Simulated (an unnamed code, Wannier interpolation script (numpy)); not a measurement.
# Strain and the Hall conductivities of LaZn, part 2 of 2

Aim: follow the Hall conductivities of LaZn as the cell is strained.

unnamed code; PBE, plane waves, spinors with spin–orbit coupling; Wannier interpolation.

So far, spin Hall conductivity: step 4 (interpolation on dense meshes) 456; step 7 (sums over the zone) 433.

### Step 8. Self-consistent run, the unnamed code

Level of this step: PBE plane-wave DFT on spinors with spin-orbit coupling, PAW potentials (unnamed code).

The cell is changed (volume strain -0.060, counted from the unstrained cell), and the chain is run anew.

The cell differs from the one that the last finished run ended in (a 3.787 → 3.673 Å, b 3.787 → 3.673 Å, c 3.787 → 3.673 Å).

The input, input.yaml:

```yaml
crystal:
  lattice:
    - [3.67344791, 0.0, 0.0]
    - [0.0, 3.67344791, 0.0]
    - [0.0, 0.0, 3.67344791]
  atoms:
    - { symbol: La, position: [0.5, 0.5, 0.5] }
    - { symbol: Zn, position: [0.0, 0.0, 0.0] }
kpoints:
  mp_grid: { grid: [6, 6, 6] }
  band_path:
    path:
      - [0.0, 0.0, 0.0]
      - [0.0, 0.5, 0.0]
      - [0.5, 0.5, 0.0]
      - [0.0, 0.0, 0.0]
      - [0.5, 0.5, 0.5]
      - [0.0, 0.5, 0.0]
    npoints: 15
scf:
  occupations: { method: fermi_dirac, width: 0.05 }
  n_extra_bands: 37
  max_iter: 120
hamiltonian:
  xc: pbe
magnetization:
  noncollinear: true
  spin_orbit: true
output:
  write_bands: true
  eigenvalues: true
checkpoint:
  write: ck
```

Launch:

```bash
dft run input.yaml --threads 4 --pin off --max-ram 9216MiB --backend cpu --events-out ev --progress --plain --runs-dir out
```

Numbers of over 12 decimals in the logs are rounded to 6 here.

What it wrote:

```text
[...]
Crystal: 2 atoms, lattice volume = 49.570 Å³
Basis set: ecut = 420 eV, 949 PW (Γ)
Bands: 60, of which v1, the nominal top of the filled ones, is band 23 counted from 1 (22 counted from 0)
Symmetry: 48 space group operations + 48 with time reversal
[...]
k-points: 20 of 216
Projection manifold: j_resolved (fully-relativistic pseudo-atomic orbitals)
[...]
k-point 0: bands = [... 19 lower, 5.4304, 11.1334, 11.1334, 11.1334, 11.1334, 13.3782, 13.3782, 13.3782, ... 33 higher]
  k-point 1: bands = [... 19 lower, 5.9022, 11.2378, 11.2378, 11.3221, 11.3221, 13.1841, 13.1841, 13.3428, ... 33 higher]
  k-point 2: bands = [... 19 lower, 7.0683, 10.4759, 10.4759, 11.4870, 11.4870, 13.0032, 13.0032, 13.0885, ... 33 higher]
  k-point 19: bands = [... 19 lower, 9.3093, 9.3175, 9.3175, 9.3175, 9.3175, 10.0421, 10.0421, 13.5670, ... 33 higher]
[key lines of the parts left out:]
SCF converged after 9 iterations
Magnetization: |M| = 0.0000 μB,  M = (+0.0000, +0.0000, +0.0000) μB
Free energy (F): -9575.103231 eV
Fermi energy:    11.546163 eV
```

The job ended after 8.4 s (4 threads of Intel Xeon Platinum 8488C (Sapphire Rapids), shared host; peak memory 0.66 GiB).

Numbers from this step:

| Item | Value |
| --- | --- |
| Fermi energy | 11.55 eV |

The run, held to time reversal, converged; its Fermi energy lies at 11.55 eV on this program's zero.

### Step 9. The Wannier set

The Wannier step is made anew for this run.

Trial orbitals: La 6s, La 6p, La 5d, La 4f, Zn 4s, Zn 4p and Zn 3d (50 spinor functions). The windows are counted from the Fermi energy of the run before: outer to 29.3 eV above it, frozen to 3.0 eV.

input.yaml, the sections that differ from step 8:

```yaml
kpoints:
  mp_grid: { grid: [6, 6, 6] }
checkpoint:
  read: ck
output:
  wannier:
    kmesh: [4, 4, 4]
    projections:
      - { species: La, l: s, shell: 6 }
      - { species: La, l: p, shell: 6 }
      - { species: La, l: d, shell: 5 }
      - { species: La, l: f, shell: 4 }
      - { species: Zn, l: s, shell: 4 }
      - { species: Zn, l: p, shell: 4 }
      - { species: Zn, l: d, shell: 3 }
    seedname: w
    disentanglement: { window: [4.22, 40.81], frozen_window: [4.22, 14.55] }
# crystal, scf, hamiltonian, magnetization: as in step 8
```

What it wrote:

```text
[...]
Crystal: 2 atoms, lattice volume = 49.570 Å³
Basis set: ecut = 420 eV, 949 PW (Γ)
Bands: 60, of which v1, the nominal top of the filled ones, is band 23 counted from 1 (22 counted from 0)
Symmetry: 48 space group operations + 48 with time reversal
[...]
k-points: 20 of 216
Projection manifold: j_resolved (fully-relativistic pseudo-atomic orbitals)
[...]
k-point 0: bands = [... 19 lower, 5.4304, 11.1334, 11.1334, 11.1334, 11.1334, 13.3782, 13.3782, 13.3782, ... 33 higher]
  k-point 1: bands = [... 19 lower, 5.9022, 11.2378, 11.2378, 11.3221, 11.3221, 13.1842, 13.1842, 13.3428, ... 33 higher]
  k-point 2: bands = [... 19 lower, 7.0683, 10.4759, 10.4759, 11.4871, 11.4871, 13.0033, 13.0033, 13.0885, ... 33 higher]
  k-point 19: bands = [... 19 lower, 9.3093, 9.3175, 9.3175, 9.3175, 9.3175, 10.0421, 10.0421, 13.5670, ... 33 higher]
[key lines of the parts left out:]
SCF converged after 2 iterations
Magnetization: |M| = 0.0000 μB,  M = (+0.0000, +0.0000, +0.0000) μB
Free energy (F): -9575.103231 eV
Fermi energy:    11.546165 eV
```

Run time: 10 s. Hardware: 4 threads; peak memory 0.76 GiB; 30 s of CPU time.

The run warns that some states missed the solver's threshold; the test on the path below shows whether that reached the model.

The run wrote the overlaps, projections and energies for the next step.

### Step 10. Interpolation on dense meshes

The script again builds its own model from the overlaps and sums it.

The input, berry.in:

```
seed = w
model = projections
fermi_energy = 11.54616
temperature = 300
threads = 4
electrons = 15
meshes = 20 20 20  44 44 44  68 68 68
reduce_mesh = true
outer_window = 4.22 36.95
frozen_window = 4.22 14.55
subspace_iterations = 15
spread_steps = 150
start = atomic
broadening = 0.1
bands_file = bands.tsv
path = 0 0 0  0 0.5 0  0.5 0.5 0  0 0 0  0.5 0.5 0.5  0 0.5 0
check_window = 1.5
```

Launch:

```bash
python berry.py berry.in
```

What it wrote:

```text
Wannier interpolation of Berry-phase quantities

 bands 88, functions 50, k-points 64 (4 4 4), neighbours 6
 states in the outer window: 66 to 78; frozen: 30 to 36
 subspace: Omega_I = 47.6902 A^2 after 15 iterations; least singular value of the projections 4.61e-02; spread descent 150 steps; share on the trial orbitals 0.9940
 total spread 61.8829 A^2
   n      centre (A)                     spread (A^2)
   1    2.7777    1.9429    1.7590     2.0957
   2    2.7437    1.9869    1.7453     2.0217
   3    2.1134    2.0886    2.6509     1.9679
   4    2.1638    2.0462    2.6419     1.9592
   5    0.9450    2.0332    1.6492     1.9878
   6    1.0157    2.1184    1.6625     1.9258
[...]
sums are averaged over 96 operations of the point group (48 with time reversal)
 Fermi level of the model for 15 electrons at 300 K: 11.5952 eV (+49 meV from the typed one)

 bands on the path within 1.5 eV of the Fermi level: miss against the run's own, r.m.s. 15.7 meV, largest 65 meV (784 levels)
 model ready after 37 s

 anomalous Hall conductivity at the Fermi level (S/cm)
   mesh            T = 0: yz          zx          xy    |  T: yz          zx          xy       seconds   points summed
   20   20   20          0.0         0.0         0.0  |         0.0         0.0         0.0      15.7      8000
   44   44   44          0.0         0.0         0.0  |         0.0         0.0         0.0       7.0      3584
   68   68   68          0.0         0.0         0.0  |         0.0         0.0         0.0      20.1     10560
 mesh 20 20 20: spin Hall z:xy x:yz y:zx     453.2     453.2     453.2; orbital    2895.7    2895.7    2895.7; Nernst   0.000   0.000   0.000
 mesh 44 44 44: spin Hall z:xy x:yz y:zx     452.7     452.7     452.7; orbital    2908.0    2908.0    2908.0; Nernst   0.000   0.000   0.000
 mesh 68 68 68: spin Hall z:xy x:yz y:zx     455.5     455.5     455.5; orbital    2911.9    2911.9    2911.9; Nernst   0.000   0.000   0.000
 largest part removed by the averaging on the shifted mesh 20 20 20 (noise of model and mesh): ahc 20, shc 39, ohc 74

 at the Fermi level, T = 300 K: states below 14.999, density of states 1.862 /eV a cell
[...]
plasma energies xx yy zz (eV):    5.084    5.084    5.084
[...]
spin Hall conductivity ((hbar/e) S/cm); rows current, columns field
   x         0.0        0.0        0.0
             0.0        0.0      455.5
             0.0     -455.5        0.0
   y         0.0        0.0     -455.5
             0.0        0.0        0.0
           455.5        0.0        0.0
   z         0.0      455.5        0.0
          -455.5        0.0        0.0
             0.0        0.0        0.0
 orbital (atom-centred) Hall conductivity ((hbar/e) S/cm); rows current, columns field
   x         0.0        0.0        0.0
             0.0        0.0     2911.9
             0.0    -2911.9        0.0
   y         0.0        0.0    -2911.9
             0.0        0.0        0.0
          2911.9        0.0        0.0
   z         0.0     2911.9        0.0
         -2911.9        0.0        0.0
             0.0        0.0        0.0
[...]
done after 79 s
```

It took 80 s on 4 threads; peak memory 0.47 GiB; 3.7 min of CPU time.

Counting electrons on the dense mesh moves the Fermi energy by +49 meV from the typed one; the mesh and smearing of the self-consistent run and the miss of the model all enter. All sums of the script use the moved value.

The model follows the run's bands within 1.5 eV of the Fermi energy to 16 meV r.m.s. and 65 meV at worst, inside the 50 and 400 meV that were set as limits.

On the meshes from coarse to fine the spin Hall component z:xy at 300 K reads 453, 453 and 456 (hbar/e) S/cm. The last step changes it by under 1 %, so at the Fermi energy the sum has settled for this model.

### Step 11. Side by side

```tsv
run	spin Hall conductivity ((hbar/e) S/cm)	miss along the path near the Fermi energy, r.m.s. (eV)	core-minutes
unstrained	456	0.0151	7.3
volume strain +0.030	433	0.0151	6.4
volume strain -0.060	456	0.0157	6.5
```

The runs together, line z:xy. The spin Hall conductivity, z:xy by shift of the Fermi energy, zero at the neutral filling; values in (hbar/e) S/cm:

```tsv
shift of the Fermi energy (eV)	unstrained	volume strain +0.030	volume strain -0.060
-1.50	2.9	-2.2	7.1
-1.40	6.2	0.6	10.7
-1.30	14.9	7.6	20.5
-1.20	33.4	16.7	44.3
-1.10	81.6	57.8	107
-1.00	218	180	271
-0.90	267	254	326
-0.80	268	267	317
-0.65	281	281	302
-0.55	295	288	310
-0.45	312	296	326
-0.35	354	317	368
-0.25	442	379	483
-0.15	459	438	461
-0.05	475	456	461
0.00	456	433	456
0.05	389	350	404
0.15	170	142	183
0.25	84.4	76.2	92.7
0.35	11.6	0.5	42.1
0.45	-73.6	-60.4	-37.1
0.55	-136	-164	-104
0.65	-126	-144	-119
0.80	-52.7	-72.2	-53.4
0.90	-61.6	-71.1	-46.7
1.00	-124	-176	-83.4
1.10	-267	-210	-229
1.20	-112	-12.1	-321
1.30	154	231	-103
1.40	320	386	120
1.50	404	378	263
```

The three components z:xy, x:yz and y:zx, in (ħ/e) S/cm:

```tsv
run	z:xy	x:yz	y:zx
unstrained	456	456	456
volume strain +0.030	433	433	433
volume strain -0.060	456	456	456
```

### Step 12. Summary of results

| Quantity | Value |
| --- | --- |
| spin Hall conductivity z:xy, unstrained | 456 (hbar/e) S/cm |
| spin Hall conductivity z:xy, volume strain +0.030 | 433 (hbar/e) S/cm |
| spin Hall conductivity z:xy, volume strain -0.060 | 456 (hbar/e) S/cm |

In words: The three components, equal by symmetry, span 433 to 456 (ħ/e) S/cm over the 3 runs whose values stand. Atoms moved with the cell and were not relaxed. The key l_leaves_out is set in some of the runs alone, so the orbital Hall values in their logs rest on different operators. Only the intrinsic part is computed; wherever there are carriers, scattering adds side-jump and skew parts of either sign.

[Logs and program files are shortened in this print: banners, set-up blocks, solver, clock and traceback lines can be left out without a mark of their own.]

[Logs are printed without paths, hosts, clocks, repeated set-up lines and the standing remarks that a program may print on its own settings, such as how far it seeks lower states.]

[Hosts, paths, dates, database ids (printed as entryN), source tags and the programs' standing remarks are cut or masked in the printed files.]

[Where a cell is said to come from a database of computed structures, the database is the Materials Project.]

[Lattice constants of own cells that a recipe calls measured were typed without a cited source.]
